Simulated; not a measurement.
# Sr: what the settings do to the optical spectrum

Settings are changed, step by step, from a base run on Sr.

Main program and level: unnamed code; DFT, PBE, plane-wave PAW, default files, scalar-relativistic, independent-particle optical response without local fields.

## 1. The structure

Symmetry: Fm-3m, No. 225, cubic system. Conventional cell: a = 6.085 Å, b = 6.085 Å, c = 6.085 Å, α = 90.00°, β = 90.00°, γ = 90.00°. Nearest to Sr lie 12 Sr at 4.30 Å.

## 2. Spectrum

With the density converged, the vertical transitions are summed over the zone.

Input file input.yaml:

```yaml
crystal:
  lattice:
    - [0.0, 3.04235, 3.04235]
    - [3.04235, 0.0, 3.04235]
    - [3.04235, 3.04235, 0.0]
  atoms:
    - { symbol: Sr, position: [0.0, 0.0, 0.0] }
kpoints:
  mp_grid: { grid: [8, 8, 8] }
scf:
  occupations: { method: fermi_dirac, width: 0.05 }
hamiltonian:
  xc: pbe
  pseudopotentials: { kind: paw }
output:
  optics:
    e_range: [0, 20]
    de: 0.05
    sigma: 0.1
    drude_damping: 0.05
    nscf_kmesh: { grid: [10, 10, 10] }
    bands: { spectra_wanted_up_to: 20 }
```

On the command line:

```
dft run input.yaml --threads 4 --pin off --max-ram 8192MiB --backend cpu --events-out ev --progress --plain --runs-dir out
```

Numbers of over 12 decimals in the logs are rounded to 6 here.

The log of the run:

```text
[...]
Crystal: 1 atoms, lattice volume = 56.319 Å³
Basis set: ecut = 420 eV, 1067 PW (Γ)
Bands: 9, of which v1, the nominal top of the filled ones, is band 5 counted from 1 (4 counted from 0)
[...]
Space group: Fm-3m (ITA 225), of the structure as read, at distance tolerance 3.8e-5 Å
k-points: 29 of 512
[...]
SCF 1 converged in 8 iterations: F = -3544.228161 eV  dr2 = 7.54e-13
[...]
SCF converged after 8 iterations
Free energy (F): -3544.228161 eV
[...]
Fermi energy:    4.880709 eV
[...]
(head of the table of spectra)
# intraband_term = drude
# n_periodic_directions = 3
# eps1_interband_at_0(xx yy zz xy xz yz) = 231.253096 231.253096 231.253096 -0.000000 0.000000 -0.000000
# eps1_interband_at_0_completed(xx yy zz) = 231.256977 231.256977 231.256977
# k_sum = mesh_cells
# eps2_relative_error = 0.0019
# drude_weight_relative_error = 0.0051
# eps1_interband_at_0_relative_error = 0.0037
# f_sum_interband_n_eff(xx yy zz) = 8.781434 8.781434 8.781434
# f_sum_interband_n_eff_momentum_only(xx yy zz) = 9.501028 9.501028 9.501028
# fermi_ev = 4.907742
# fermi_mp_grid = 10 10 10
# fermi_mp_shift = 0 0 0
# occupation_method = fermi_dirac
# smearing_width_ev = 5e-2
# drude_damping_ev = 5e-2
# drude_plasma_energy_squared_ev2(xx yy zz xy xz yz) = 7.947200 7.947200 7.947200 -0.000000 0.000000 0.000000
# drude_plasma_energy_ev(xx yy zz) = 2.819078 2.819078 2.819078
# f_sum_intraband_n_eff(xx yy zz) = 0.324606 0.324606 0.324606
# f_sum_n_eff(xx yy zz) = 9.106040 9.106040 9.106040 of n_electrons = 10.000000
```

Run time: 5.1 s. Hardware: 4 threads of AMD EPYC 7R13 (Zen 3), shared host; peak memory 0.99 GiB.

Numbers from this step:

```
main peak of the optical conductivity above 1 eV, first axis : 19.05 eV
centre of weight of the strongest loss peak in the window    : 7.283 eV
Drude plasma energy, first axis                              : 2.819 eV
bands summed                                                 : 30
spectra valid up to                                          : 24.49 eV
program's estimate of the k-sum error in Im epsilon          : 0.19 %
electrons in the f-sum                                       : 9.106
```

Table of Im ε, any direction by photon energy; read off at these points:

```csv
photon energy (eV),"Im ε, any direction"
0.5,41.4
1.0,28.6
1.5,14.3
2.0,4.53
2.5,2.98
3.0,1.97
3.5,1.00
4.0,1.25
4.5,1.49
5.0,1.32
5.5,1.70
6.0,1.20
6.5,0.753
7.0,0.237
7.5,0.193
8.0,0.206
8.5,0.183
9.0,0.124
9.5,0.119
10.0,0.0789
10.5,0.0572
11.0,0.0346
11.5,0.0173
12.0,0.0266
12.5,0.0211
13.0,0.0186
13.5,0.0188
14.0,0.0211
14.5,0.0279
15.0,0.0319
15.5,0.0188
16.0,0.0198
16.5,0.0204
17.0,0.0348
17.5,0.0225
18.0,0.0200
18.5,0.0915
19.0,1.68
19.5,1.51
20.0,1.15
```

## 3. Functional LDA

The cell stays as it is, so only the potential changes with the functional.

This step: DFT, LDA, plane-wave PAW, default files, scalar-relativistic, independent-particle optical response without local fields.

Edit input.yaml of step 2 so:

```diff
@@ -12,3 +12,3 @@
 hamiltonian:
-  xc: pbe
+  xc: lda
   pseudopotentials: { kind: paw }
```

The log of the run:

```text
[...]
Crystal: 1 atoms, lattice volume = 56.319 Å³
Basis set: ecut = 420 eV, 1067 PW (Γ)
Bands: 9, of which v1, the nominal top of the filled ones, is band 5 counted from 1 (4 counted from 0)
[...]
k-points: 29 of 512
[...]
SCF 1 converged in 7 iterations: F = -3444.281785 eV  dr2 = 1.84e-12
[...]
SCF converged after 7 iterations
Free energy (F): -3444.281785 eV
[...]
Fermi energy:    4.694186 eV
[...]
(head of the table of spectra)
# intraband_term = drude
# n_periodic_directions = 3
[...]
# eps1_interband_at_0_completed(xx yy zz) = 236.807905 236.807905 236.807905
# k_sum = mesh_cells
# eps2_relative_error = 0.0019
# drude_weight_relative_error = 0.0097
# eps1_interband_at_0_relative_error = 0.0037
# f_sum_interband_n_eff(xx yy zz) = 8.815139 8.815139 8.815139
# f_sum_interband_n_eff_momentum_only(xx yy zz) = 9.556308 9.556308 9.556308
# fermi_ev = 4.716612
# fermi_mp_grid = 10 10 10
# fermi_mp_shift = 0 0 0
# occupation_method = fermi_dirac
# smearing_width_ev = 5e-2
# drude_damping_ev = 5e-2
[...]
# drude_plasma_energy_ev(xx yy zz) = 2.639815 2.639815 2.639815
# f_sum_intraband_n_eff(xx yy zz) = 0.284636 0.284636 0.284636
# f_sum_n_eff(xx yy zz) = 9.099775 9.099775 9.099775 of n_electrons = 10.000000
```

It took 5 s on 4 threads; peak memory 1 GiB.

Numbers from this step:

| Property | Result |
| --- | --- |
| main peak of the optical conductivity above 1 eV, first axis | 18.97 eV |
| centre of weight of the strongest loss peak in the window | 7.238 eV |
| Drude plasma energy, first axis | 2.640 eV |
| spectra valid up to | 24.39 eV |
| electrons in the f-sum | 9.100 |

The runs together. The Im ε by photon energy; read off at these points:

```csv
photon energy (eV),base run,functional LDA
0.5,41.4,40.8
1.0,28.6,30.0
1.5,14.3,15.6
2.0,4.53,5.16
2.5,2.98,3.48
3.0,1.97,1.91
3.5,1.00,0.975
4.0,1.25,1.61
4.5,1.49,1.44
5.0,1.32,1.76
5.5,1.70,1.78
6.0,1.20,1.05
6.5,0.753,0.627
7.0,0.237,0.199
7.5,0.193,0.168
8.0,0.206,0.178
8.5,0.183,0.166
9.0,0.124,0.107
9.5,0.119,0.106
10.0,0.0789,0.0701
10.5,0.0572,0.0502
11.0,0.0346,0.0301
11.5,0.0173,0.0152
12.0,0.0266,0.0243
12.5,0.0211,0.0220
13.0,0.0186,0.0182
13.5,0.0188,0.0193
14.0,0.0211,0.0225
14.5,0.0279,0.0325
15.0,0.0319,0.0365
15.5,0.0188,0.0229
16.0,0.0198,0.0216
16.5,0.0204,0.0220
17.0,0.0348,0.0356
17.5,0.0225,0.0258
18.0,0.0200,0.0221
18.5,0.0915,0.113
19.0,1.68,1.81
19.5,1.51,1.58
20.0,1.15,1.17
```

The Drude plasma energy along the first axis goes from 2.82 to 2.64 eV and the centre of weight of the strongest loss peak goes from 7.28 to 7.24 eV, at about the same cost.

## 4. Functional r2SCAN

Against step 2, at the same geometry, the functional and the cutoff change.

One rung up from the GGA: a meta-GGA.

This step: DFT, r2SCAN, plane-wave PAW, default files, scalar-relativistic, independent-particle optical response without local fields.

Edit input.yaml of step 3 so:

```diff
@@ -12,3 +12,3 @@
 hamiltonian:
-  xc: lda
+  xc: r2scan
   pseudopotentials: { kind: paw }
```

Total energies of two functionals don't compare. The cutoff isn't typed and follows the default for these files.

The log of the run:

```text
[...]
Crystal: 1 atoms, lattice volume = 56.319 Å³
Basis set: ecut = 500 eV, 1459 PW (Γ), exchange–correlation on 128×128×128 points (64 copies of the dense FFT grid, shifted against one another)
Bands: 9, of which v1, the nominal top of the filled ones, is band 5 counted from 1 (4 counted from 0)
[...]
k-points: 29 of 512
[...]
SCF 1 converged in 9 iterations: F = -3555.120745 eV  dr2 = 5.85e-12
[...]
SCF converged after 9 iterations
Free energy (F): -3555.120745 eV
[...]
Fermi energy:    4.874099 eV
[...]
(head of the table of spectra)
# intraband_term = drude
# n_periodic_directions = 3
[...]
# eps1_interband_at_0_completed(xx yy zz) = 219.413526 219.413526 219.413526
# k_sum = mesh_cells
# eps2_relative_error = 0.0022
# drude_weight_relative_error = 0.0089
# eps1_interband_at_0_relative_error = 0.0037
# f_sum_interband_n_eff(xx yy zz) = 9.117949 9.117949 9.117949
# f_sum_interband_n_eff_momentum_only(xx yy zz) = 8.997329 8.997329 8.997329
# fermi_ev = 4.910024
# fermi_mp_grid = 10 10 10
# fermi_mp_shift = 0 0 0
# occupation_method = fermi_dirac
# smearing_width_ev = 5e-2
# drude_damping_ev = 5e-2
[...]
# drude_plasma_energy_ev(xx yy zz) = 3.355350 3.355350 3.355350
# f_sum_intraband_n_eff(xx yy zz) = 0.459853 0.459853 0.459853
# f_sum_n_eff(xx yy zz) = 9.577801 9.577801 9.577801 of n_electrons = 10.000000
```

Wall time 9 s (4 threads); peak memory 1.1 GiB; 34 s of CPU time.

Read-outs, printed or worked out from the files:

* centre of weight of the strongest loss peak in the window: 7.751 eV
* Drude plasma energy, first axis: 3.355 eV
* spectra valid up to: 26.28 eV
* program's estimate of the k-sum error in Im epsilon: 0.22 %
* electrons in the f-sum: 9.578

The runs together. Im ε against photon energy; read off at these points:

```csv
photon energy (eV),base run,functional r2SCAN
1,28.6,22.9
2,4.53,4.18
3,1.97,2.08
4,1.25,0.690
5,1.32,1.45
6,1.20,2.33
7,0.237,0.815
8,0.206,0.239
9,0.124,0.227
10,0.0789,0.148
11,0.0346,0.0779
12,0.0266,0.0400
13,0.0186,0.0268
14,0.0211,0.0217
15,0.0319,0.0207
16,0.0198,0.0261
17,0.0348,0.0171
18,0.0200,0.0291
19,1.68,0.0196
20,1.15,1.37
```

The Drude plasma energy along the first axis goes from 2.82 to 3.36 eV and the centre of weight of the strongest loss peak goes from 7.28 to 7.75 eV, at 1.8 times the base run's time.

## 5. Spin-orbit coupling

Does spin-orbit coupling matter here? It needs spinor wave functions, so it costs several times more.

This step: DFT, PBE, plane-wave PAW, default files, with spin-orbit coupling, independent-particle optical response without local fields.

Edit input.yaml of step 4 so:

```diff
@@ -12,4 +12,7 @@
 hamiltonian:
-  xc: r2scan
-  pseudopotentials: { kind: paw }
+  xc: pbe
+  pseudopotentials: { kind: paw_fr }
+magnetization:
+  noncollinear: true
+  spin_orbit: true
 output:
```

The log of the run:

```text
[...]
Crystal: 1 atoms, lattice volume = 56.319 Å³
Basis set: ecut = 420 eV, 1067 PW (Γ)
Bands: 18, of which v1, the nominal top of the filled ones, is band 10 counted from 1 (9 counted from 0)
[...]
k-points: 29 of 512
[...]
SCF 1 converged in 8 iterations: F = -3544.839516 eV  dr2 = 5.35e-12
[...]
SCF converged after 8 iterations
Magnetization: |M| = 0.0000 μB,  M = (+0.0000, +0.0000, +0.0000) μB
[...]
Free energy (F): -3544.839516 eV
[...]
Fermi energy:    4.879961 eV
[...]
(head of the table of spectra)
# intraband_term = drude
# n_periodic_directions = 3
[...]
# eps1_interband_at_0_completed(xx yy zz) = 249.847223 249.847223 249.847223
# k_sum = mesh_cells
# eps2_relative_error = 0.0019
# drude_weight_relative_error = 0.0068
# eps1_interband_at_0_relative_error = 0.0037
# f_sum_interband_n_eff(xx yy zz) = 8.794928 8.794928 8.794928
# f_sum_interband_n_eff_momentum_only(xx yy zz) = 9.508416 9.508416 9.508416
# fermi_ev = 4.906730
# fermi_mp_grid = 10 10 10
# fermi_mp_shift = 0 0 0
# occupation_method = fermi_dirac
# smearing_width_ev = 5e-2
# drude_damping_ev = 5e-2
[...]
# drude_plasma_energy_ev(xx yy zz) = 2.760845 2.760845 2.760845
# f_sum_intraband_n_eff(xx yy zz) = 0.311334 0.311334 0.311334
# f_sum_n_eff(xx yy zz) = 9.106262 9.106262 9.106262 of n_electrons = 10.000000
```

Run time: 36 s. Hardware: 4 threads; peak memory 1.5 GiB; 2.3 min of CPU time.

Read-outs, printed or worked out from the files:

| Property | Result |
| --- | --- |
| centre of weight of the strongest loss peak in the window | 7.283 eV |
| Drude plasma energy, first axis | 2.761 eV |
| bands summed | 60 |
| spectra valid up to | 24.50 eV |
| program's estimate of the k-sum error in Im epsilon | 0.19 % |
| electrons in the f-sum | 9.106 |

The runs together. The Im ε by photon energy; read off at these points:

```csv
photon energy (eV),base run,spin-orbit coupling
0.5,41.4,41.9
1.0,28.6,28.6
1.5,14.3,14.3
2.0,4.53,4.51
2.5,2.98,2.97
3.0,1.97,1.97
3.5,1.00,1.00
4.0,1.25,1.24
4.5,1.49,1.50
5.0,1.32,1.31
5.5,1.70,1.70
6.0,1.20,1.20
6.5,0.753,0.757
7.0,0.237,0.239
7.5,0.193,0.194
8.0,0.206,0.207
8.5,0.183,0.184
9.0,0.124,0.124
9.5,0.119,0.119
10.0,0.0789,0.0791
10.5,0.0572,0.0573
11.0,0.0346,0.0347
11.5,0.0173,0.0173
12.0,0.0266,0.0267
12.5,0.0211,0.0212
13.0,0.0186,0.0186
13.5,0.0188,0.0188
14.0,0.0211,0.0212
14.5,0.0279,0.0279
15.0,0.0319,0.0319
15.5,0.0188,0.0188
16.0,0.0198,0.0199
16.5,0.0204,0.0204
17.0,0.0348,0.0347
17.5,0.0225,0.0225
18.0,0.0200,0.0253
18.5,0.0915,0.618
19.0,1.68,0.968
19.5,1.51,1.00
20.0,1.15,1.08
```

The Drude plasma energy along the first axis goes from 2.82 to 2.76 eV and the centre of weight of the strongest loss peak stays at 7.28 eV, at 7.0 times the base run's time.

## 6. The ladder

Times are for 4 threads of AMD EPYC 7R13 (Zen 3), shared host. The series side by side:

```csv
no.,run,"Drude plasma energy, first axis (eV)",centre of weight of the strongest loss peak in the window (eV),time,memory (GiB)
1,spectrum,2.819,7.283,5.1 s,0.99
2,functional LDA,2.640,7.238,5 s,1.00
3,functional r2SCAN,3.355,7.751,9 s,1.1
4,spin-orbit coupling,2.761,7.283,36 s,1.5
```

## 7. What came out

```json
{"main peak of the optical conductivity above 1 eV, first axis": "19.1 eV", "Drude plasma energy, first axis": "2.82 eV", "centre of weight of the strongest loss peak in the window, first axis": "7.28 eV"}
```

The Drude plasma energy along the first axis moves most in “functional r2SCAN” (+19 %), “functional LDA” (-6 %) and “spin-orbit coupling” (-2 %). Along x the bare Drude plasma energy is 2.8 eV; Re ε first rises through zero at 4.93 eV, higher, since interband strength adds to the carriers'. Across the runs of step 6 the Drude plasma energy, first axis runs from 2.64 eV (functional LDA) to 3.36 eV (functional r2SCAN), while the wall time spans a factor of 7.1. In the base run ε includes the program's bounded estimate of what the bands above those summed add. The carriers' damping of 0.05 eV is typed, not computed; at 0.8 eV the carriers give 3 % of Im ε along the first axis; the rest comes from the sum over bands, which at low energy also holds close bands and the noise of the mesh. The Fermi-Dirac width of 0.05 eV acts as an electron temperature of 580 K in the carriers' term.

[Logs are printed without paths, hosts, clocks, repeated set-up lines and the standing remarks that a program may print on its own settings, such as how far it seeks lower states.]

[Hosts, paths, dates, database ids (printed as entryN), source tags and the programs' standing remarks are cut or masked in the printed files.]
